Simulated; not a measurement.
# Ag2S (P2_1/c): the dielectric response by several routes, part 2 of 2

How strongly does Ag2S (P2_1/c) screen? Routes: perturbation theory, a sum over states and the RPA step of G0W0.

Linear response on LDA, plane waves, PAW. Known limits of the many-body steps: not at the basis limit; d shell near the gap, gap tends to lie low; no spin-orbit coupling; coarse k mesh.

So far. Step 2 (Response to a homogeneous field): One over ε∞ averages 0.08, well under the quarter of exact exchange in PBE0, which by this rule of thumb may open the gap too far.

In doubt: one-shot GW on d or f shells is unsure (step 4), so the values of those runs are not to be relied on.

## Step 3: Independent-particle spectrum

The independent-particle spectrum shows where the oscillator strength lies, before excitons and local fields.

This step: independent-particle optics on LDA, plane waves, PAW.

Input file input.yaml:

```yaml
crystal:
  lattice:
    - [4.231, 0.0, 0.0]
    - [0.0, 6.93, 0.0]
    - [-2.9302236439, 0.0, 7.7552644279]
  atoms:
    - { symbol: Ag, position: [0.4562, 0.9831, 0.6925] }
    - { symbol: Ag, position: [0.5438, 0.4831, 0.8075] }
    - { symbol: Ag, position: [0.5438, 0.0169, 0.3075] }
    - { symbol: Ag, position: [0.4562, 0.5169, 0.1925] }
    - { symbol: Ag, position: [0.8535, 0.6787, 0.5638] }
    - { symbol: Ag, position: [0.1465, 0.1787, 0.9362] }
    - { symbol: Ag, position: [0.1465, 0.3213, 0.4362] }
    - { symbol: Ag, position: [0.8535, 0.8213, 0.0638] }
    - { symbol: S, position: [0.2388, 0.762, 0.8694] }
    - { symbol: S, position: [0.7612, 0.262, 0.6306] }
    - { symbol: S, position: [0.7612, 0.238, 0.1306] }
    - { symbol: S, position: [0.2388, 0.738, 0.3694] }
kpoints:
  mp_grid: { grid: [6, 4, 4] }
hamiltonian:
  xc: lda
scf:
  occupations: { method: fixed }
  n_extra_bands: 155
output:
  optics: { e_range: [0, 25], de: 0.1, sigma: 0.2 }
```

Launch:

```console
$ dft run input.yaml --threads 3 --pin off --max-ram 92160MiB --backend cuda --events-out ev --progress --plain --runs-dir out --devices 1 --max-vram 13GiB
```

Numbers of over 12 decimals in the logs are rounded to 6 here.

Output:

```text
[...]
GPUs: using 1 of 1 available (devices: 1).
[...]
GPU FFT provider: cuFFT
GPU libraries: cuBLAS 13.8.2, cuFFT 12.4.0, cuSOLVER 12.3.4
Crystal: 12 atoms, lattice volume = 227.391 Å³
Basis set: ecut = 420 eV, 4439 PW (Γ)
Bands: 243, of which v1, the nominal top of the filled ones, is band 88 counted from 1 (87 counted from 0)
Symmetry: 4 space group operations
[...]
k-points: 42 of 96
[...]
GPU buffer pool allocated for 86400 grid points (all kernels)
[...]
SCF iter   1: F=—  HF=-63142.947320 eV  |F-HF|=—  |Δ(HF+E_count)|=         —  Δρ=1.28e-2  dr2=3.54e-1  ethr=1.77e-3  ⟨swp⟩=4.8  Hψ=34769  notcnv=0  defer=6374
[...]
SCF iter  10: F=-63142.838783 eV  HF=-63142.838783 eV  |F-HF|=0.00e0  |Δ(HF+E_count)|=  2.91e-11  Δρ=6.95e-8  dr2=9.57e-12  ethr=1.00e-12  ⟨swp⟩=11.9  Hψ=75913  notcnv=0
SCF 1 converged in 10 iterations: F = -63142.838783 eV  dr2 = 9.57e-12
[...]
Optics k sum: 0 of 42 k-points
Optics k sum: 3 of 42 k-points
[...]
Optics k sum: 42 of 42 k-points
[...]
SCF converged after 10 iterations
Free energy (F): -63142.838783 eV
[...]
Internal energy: -63142.838783 eV  (E = F + TS)
E sigma→0 (E₀):  -63142.838783 eV
Fermi energy:    11.715218 eV
[...]
--- Band table (eV; the first three rows and the last of 42) ---
  k-point 0: bands = [... 84 lower, 10.9813, 11.1361, 11.6006, 11.6897, 12.2922, 12.5826, 14.0769, 14.5496, ... 151 higher]
  k-point 1: bands = [... 84 lower, 10.9671, 11.0791, 11.3665, 11.5542, 12.6468, 13.1302, 13.7649, 14.5688, ... 151 higher]
  k-point 2: bands = [... 84 lower, 10.9968, 10.9968, 11.4036, 11.4036, 13.1946, 13.1946, 14.0802, 14.0802, ... 151 higher]
  k-point 41: bands = [... 84 lower, 10.9995, 10.9995, 11.0714, 11.0714, 13.9327, 13.9327, 14.5625, 14.5625, ... 151 higher]
```

It took 4.6 min on 1 × NVIDIA H100 80GB HBM3 (shared by 6 runs) with 3 threads of AMD EPYC 7R13 (Zen 3), shared host; peak memory 6.2 GiB; 7.9 min of CPU time.

Numbers from this step:

```
ε∞ without local fields (xx, yy, zz)                                   : 13.81, 13.07, 15.07
electrons in the f-sum (xx, yy, zz)                                    : 103.5, 103.3, 103.3
bands in the explicit sum (the static value is completed to all bands) : 243
```

The sum gives ε∞ = 13.81, 13.07 and 15.07 without local fields.

Independent particles, no local fields, Gaussian width 0.2 eV. Table of ε₂ by photon energy; read off at these points:

```csv
photon energy (eV),xx,yy,zz
0.00,0,0,0
0.50,0.0999,0.0145,0.855
1.00,0.793,0.827,3.37
1.50,6.81,6.58,7.74
2.00,14.3,11.2,11.4
2.40,15.0,13.5,14.9
2.50,14.8,13.7,14.5
2.60,14.2,13.8,13.9
3.00,10.2,10.4,10.4
3.50,7.68,7.82,8.89
4.00,8.97,7.48,9.50
4.50,8.89,9.14,9.01
4.90,9.62,9.43,8.39
5.00,9.44,9.31,8.14
5.50,8.08,8.70,8.08
6.00,6.84,6.46,7.05
6.50,6.22,5.88,6.19
7.00,5.67,5.40,5.90
7.50,4.62,4.98,4.95
8.00,3.91,3.93,4.01
8.50,3.48,3.45,3.53
9.00,3.11,2.96,2.97
9.50,2.73,2.72,2.74
10.00,2.42,2.36,2.51
10.50,1.99,2.04,2.10
11.00,1.84,1.78,1.87
11.50,1.69,1.65,1.77
12.00,1.63,1.52,1.59
12.50,1.55,1.45,1.40
13.00,1.56,1.53,1.43
13.50,1.50,1.61,1.41
14.00,1.43,1.54,1.28
14.50,1.37,1.47,1.25
15.00,1.36,1.50,1.28
15.50,1.35,1.30,1.30
16.00,1.21,1.23,1.19
16.50,1.10,1.16,1.07
17.00,1.01,1.09,0.982
17.50,0.960,1.04,0.971
18.00,0.920,0.964,0.989
18.50,0.802,0.892,0.906
19.00,0.776,0.816,0.811
19.50,0.723,0.763,0.718
20.00,0.709,0.785,0.700
20.50,0.706,0.752,0.707
21.00,0.752,0.771,0.719
21.50,0.759,0.748,0.732
22.00,0.721,0.729,0.717
22.50,0.708,0.709,0.688
23.00,0.670,0.741,0.676
23.50,0.651,0.760,0.665
24.00,0.652,0.704,0.679
24.50,0.669,0.714,0.681
25.00,0.669,0.730,0.679
```

Independent particles, no local fields, Gaussian width 0.2 eV. Table of loss function by photon energy; read off at these points:

| photon energy (eV) | xx | yy | zz |
| --- | --- | --- | --- |
| 0.0 | 0 | 0 | 0 |
| 1.0 | 0.00298 | 0.00318 | 0.0122 |
| 2.0 | 0.0357 | 0.0333 | 0.0324 |
| 3.0 | 0.0905 | 0.0875 | 0.0832 |
| 4.0 | 0.0871 | 0.0973 | 0.0908 |
| 5.0 | 0.103 | 0.101 | 0.118 |
| 6.0 | 0.146 | 0.154 | 0.142 |
| 7.0 | 0.172 | 0.184 | 0.168 |
| 8.0 | 0.235 | 0.233 | 0.227 |
| 9.0 | 0.297 | 0.313 | 0.307 |
| 10.0 | 0.376 | 0.395 | 0.372 |
| 11.0 | 0.530 | 0.547 | 0.515 |
| 12.0 | 0.612 | 0.659 | 0.614 |
| 13.0 | 0.636 | 0.620 | 0.698 |
| 14.0 | 0.688 | 0.633 | 0.767 |
| 15.0 | 0.708 | 0.651 | 0.736 |
| 16.0 | 0.811 | 0.786 | 0.819 |
| 17.0 | 0.938 | 0.853 | 0.933 |
| 18.0 | 0.993 | 0.942 | 0.892 |
| 18.3 | 1.07 | 0.968 | 0.943 |
| 19.0 | 1.02 | 1.00 | 1.04 |
| 19.2 | 1.02 | 0.996 | 1.06 |
| 20.0 | 0.911 | 0.884 | 0.931 |
| 21.0 | 0.789 | 0.828 | 0.821 |
| 22.0 | 0.831 | 0.815 | 0.799 |
| 23.0 | 0.795 | 0.728 | 0.760 |
| 24.0 | 0.709 | 0.759 | 0.710 |
| 25.0 | 0.674 | 0.742 | 0.712 |

Independent particles, no local fields, Gaussian width 0.2 eV. ε₁ against photon energy:

| photon energy (eV) | xx | yy | zz |
| --- | --- | --- | --- |
| 0.0 | 13.7 | 13.0 | 15.0 |
| 0.5 | 14.4 | 13.5 | 16.6 |
| 1.0 | 16.3 | 16.1 | 16.3 |
| 1.5 | 20.7 | 17.3 | 17.3 |
| 2.0 | 14.0 | 14.5 | 14.9 |
| 2.5 | 7.25 | 9.01 | 7.84 |
| 3.0 | 3.01 | 3.26 | 4.05 |
| 3.5 | 4.64 | 4.51 | 5.12 |
| 4.0 | 4.75 | 4.58 | 3.79 |
| 4.5 | 3.60 | 4.53 | 2.59 |
| 5.0 | 1.63 | 2.29 | 1.55 |
| 5.5 | 0.117 | 0.151 | 1.07 |
| 6.0 | 0.0870 | -0.354 | 0.0367 |
| 6.5 | -0.455 | -0.345 | -0.411 |
| 7.0 | -0.918 | -0.437 | -0.653 |
| 7.5 | -1.12 | -0.901 | -1.27 |
| 8.0 | -1.17 | -1.21 | -1.26 |
| 8.5 | -0.858 | -0.882 | -1.10 |
| 9.0 | -0.886 | -0.831 | -0.938 |
| 9.5 | -0.733 | -0.672 | -0.772 |
| 10.0 | -0.754 | -0.624 | -0.676 |
| 10.5 | -0.582 | -0.524 | -0.713 |
| 11.0 | -0.307 | -0.291 | -0.362 |
| 11.5 | -0.157 | -0.128 | -0.339 |
| 12.0 | -0.0297 | 0.0276 | -0.251 |
| 12.5 | 0.0663 | 0.239 | -0.0331 |
| 13.0 | 0.167 | 0.367 | 0.105 |
| 13.5 | 0.151 | 0.355 | 0.0983 |
| 14.0 | 0.181 | 0.247 | 0.169 |
| 14.5 | 0.207 | 0.326 | 0.263 |
| 15.0 | 0.257 | 0.227 | 0.318 |
| 15.5 | 0.199 | 0.178 | 0.260 |
| 16.0 | 0.152 | 0.235 | 0.199 |
| 16.5 | 0.168 | 0.246 | 0.223 |
| 17.0 | 0.245 | 0.293 | 0.297 |
| 17.5 | 0.280 | 0.285 | 0.379 |
| 18.0 | 0.283 | 0.307 | 0.361 |
| 18.5 | 0.347 | 0.343 | 0.328 |
| 19.0 | 0.399 | 0.385 | 0.346 |
| 19.5 | 0.461 | 0.475 | 0.423 |
| 20.0 | 0.525 | 0.521 | 0.512 |
| 20.5 | 0.589 | 0.558 | 0.578 |
| 21.0 | 0.622 | 0.580 | 0.599 |
| 21.5 | 0.613 | 0.593 | 0.615 |
| 22.0 | 0.590 | 0.603 | 0.619 |
| 22.5 | 0.622 | 0.655 | 0.624 |
| 23.0 | 0.628 | 0.684 | 0.658 |
| 23.5 | 0.671 | 0.649 | 0.686 |
| 24.0 | 0.703 | 0.657 | 0.703 |
| 24.5 | 0.715 | 0.691 | 0.716 |
| 25.0 | 0.739 | 0.672 | 0.702 |

## Step 4: RPA screening from the G0W0 run

Now the one-shot GW correction: screening in the RPA, then the self-energy of the levels asked for.

This step: G0W0 on LDA, plane waves, PAW.

Changes to input.yaml since step 3:

```diff
@@ -19,3 +19,3 @@
 kpoints:
-  mp_grid: { grid: [6, 4, 4] }
+  mp_grid: { grid: [4, 2, 2] }
 hamiltonian:
@@ -24,4 +24,7 @@
   occupations: { method: fixed }
-  n_extra_bands: 155
-output:
-  optics: { e_range: [0, 25], de: 0.1, sigma: 0.2 }
+gw:
+  n_empty_bands: 1045
+  ecut_chi: 160.0
+  qp_bands: [v4, c4]
+  qp_kpoints: band_edges
+  screening: { model: contour_deformation }
```

Output:

```text
GPUs: using 1 of 1 available (devices: 1).
[...]
GPU FFT provider: cuFFT
GPU libraries: cuBLAS 13.8.2, cuFFT 12.4.0, cuSOLVER 12.3.4
Crystal: 12 atoms, lattice volume = 227.391 Å³
Basis set: ecut = 420 eV, 4439 PW (Γ)
Bands: 106, of which v1, the nominal top of the filled ones, is band 88 counted from 1 (87 counted from 0)
Symmetry: 4 space group operations
[...]
k-points: 12 of 16
[...]
0    92     14.5540   -12.4678    -4.2265   -17.0565  0.7510    14.9221    14.9162  root
[...]
11    89     13.9360   -10.7578    -4.0438   -15.0906  0.7555    14.2285    14.2250  root
    11    90     13.9360   -10.7578    -4.0438   -15.0906  0.7555    14.2285    14.2250  root
    11    91     14.5671   -11.2588    -4.0436   -15.5822  0.7528    14.8491    14.8469  root
    11    92     14.5671   -11.2588    -4.0436   -15.5822  0.7528    14.8491    14.8469  root
[key lines of the parts left out:]
SCF converged after 8 iterations
Free energy (F): -63142.710619 eV
Fermi energy:    11.702115 eV
```

Elapsed: 2.6 min, on 1 × NVIDIA H100 80GB HBM3 (shared by 6 runs) with 3 threads; peak memory 4.4 GiB; 5 min of CPU time.

This step gave:

- bands summed: 1133
- RPA ε∞ on this mesh (eigenvalues): 15.78, 16.85, 23.84
- plane waves in the screening matrix: 1043
- G0W0 gap on the mesh: 0.9785 eV
- k of the valence top: 0, 0, 0
- k of the conduction bottom: 0, 0, 0
- starting gap on the mesh: 0.5986 eV
- least direct G0W0 gap on the computed points: 0.9785 eV

The gap on the mesh goes from 0.60 eV to 0.98 eV, a correction of +0.38 eV. Between the two edge states, bare exchange in place of the xc potential would open the gap by 4.71 eV, and correlation takes back 4.33 eV.

Mean over the mesh in bins of 0.25 1/Å. Static inverse dielectric function, diagonal against length of q+G:

length of q+G (Å⁻¹), static inverse dielectric function, diagonal and a bar from the least value:
```
     0.52      0.153 
     0.74      0.206 ##
     1.00      0.275 ####
     1.25      0.345 #######
     1.51      0.414 ##########
     1.76      0.483 ############
     2.01      0.546 ##############
     2.26      0.608 #################
     2.49      0.659 ##################
     2.75      0.709 ####################
     3.01      0.754 ######################
     3.26      0.791 #######################
     3.51      0.822 ########################
     3.75      0.849 #########################
     4.00      0.872 ##########################
     4.25      0.892 ###########################
     4.50      0.909 ############################
     4.75      0.923 ############################
     5.00      0.935 #############################
     5.26      0.945 #############################
     5.50      0.954 #############################
     5.75      0.961 #############################
     6.00      0.967 ##############################
     6.25      0.972 ##############################
     6.43      0.975 ##############################
```

## Step 5: The values together

Times are wall times on 1 × NVIDIA H100 80GB HBM3 (shared by 6 runs) with 3 threads of AMD EPYC 7R13 (Zen 3), shared host, good to a factor of about two.

```
                                          method                            mesh  ε∞, low  middle   high   mean     time
perturbation theory (local fields and xc kernel)  6×4×4 (response on 896 points)    12.42   13.00  14.37  13.26  5.3 min
               sum over states (no local fields)                           6×4×4    13.07   13.81  15.07  13.98  4.6 min
           RPA with local fields, on the GW mesh                           4×2×2    15.78   16.85  23.84  18.82  2.6 min
```

## Step 6: Results

| Property | Result |
| --- | --- |
| perturbation theory (local fields and xc kernel) | 12.42, 13.00, 14.37 |
| sum over states (no local fields) | 13.07, 13.81, 15.07 |
| RPA with local fields, on the GW mesh | 15.78, 16.85, 23.84 |

What this shows: Mean Born effective charge: Ag1 1.11, Ag5 1.20, S9 -2.32 e. Distinct peaks of the ε₂ (xx) stand at 2.4 and 4.9 eV; the one at 2.4 eV is strongest. The loss function (xx) has its highest peak at 18.3 eV. The sum without local fields gives 13.98 in the mean against 13.26 by perturbation theory; local fields lower ε∞ and the xc kernel gives part of it back, though the sum also carries the error of its own mesh. The RPA values on the 4×2×2 mesh average 1.42 times those of perturbation theory (means 18.82 and 13.26, which can hide unlike anisotropies). Without the xc kernel RPA should lie a little lower; it lies higher here. Perturbation theory sums its response on a denser mesh of its own, so the coarser sum of the GW run is the likely cause. LDA usually puts the gap too low, which tends to raise ε∞. Ions are clamped, so the lattice part of the static constant is not in these numbers.

[Paths, hosts, dates, memory and timing lines, banners, echoed tables and standing remarks are left out of the program output.]

[Logs are printed without paths, hosts, clocks, repeated set-up lines and the standing remarks that a program may print on its own settings, such as how far it seeks lower states.]

[Runs of the session that timed out or met a known fault of the program may be left out.]

[Cells called generated may have been cut or substituted from an entry of the Crystallography Open Database or the Materials Project.]

[Hosts, paths, dates, database ids (printed as entryN), source tags and the programs' standing remarks are cut or masked in the printed files.]
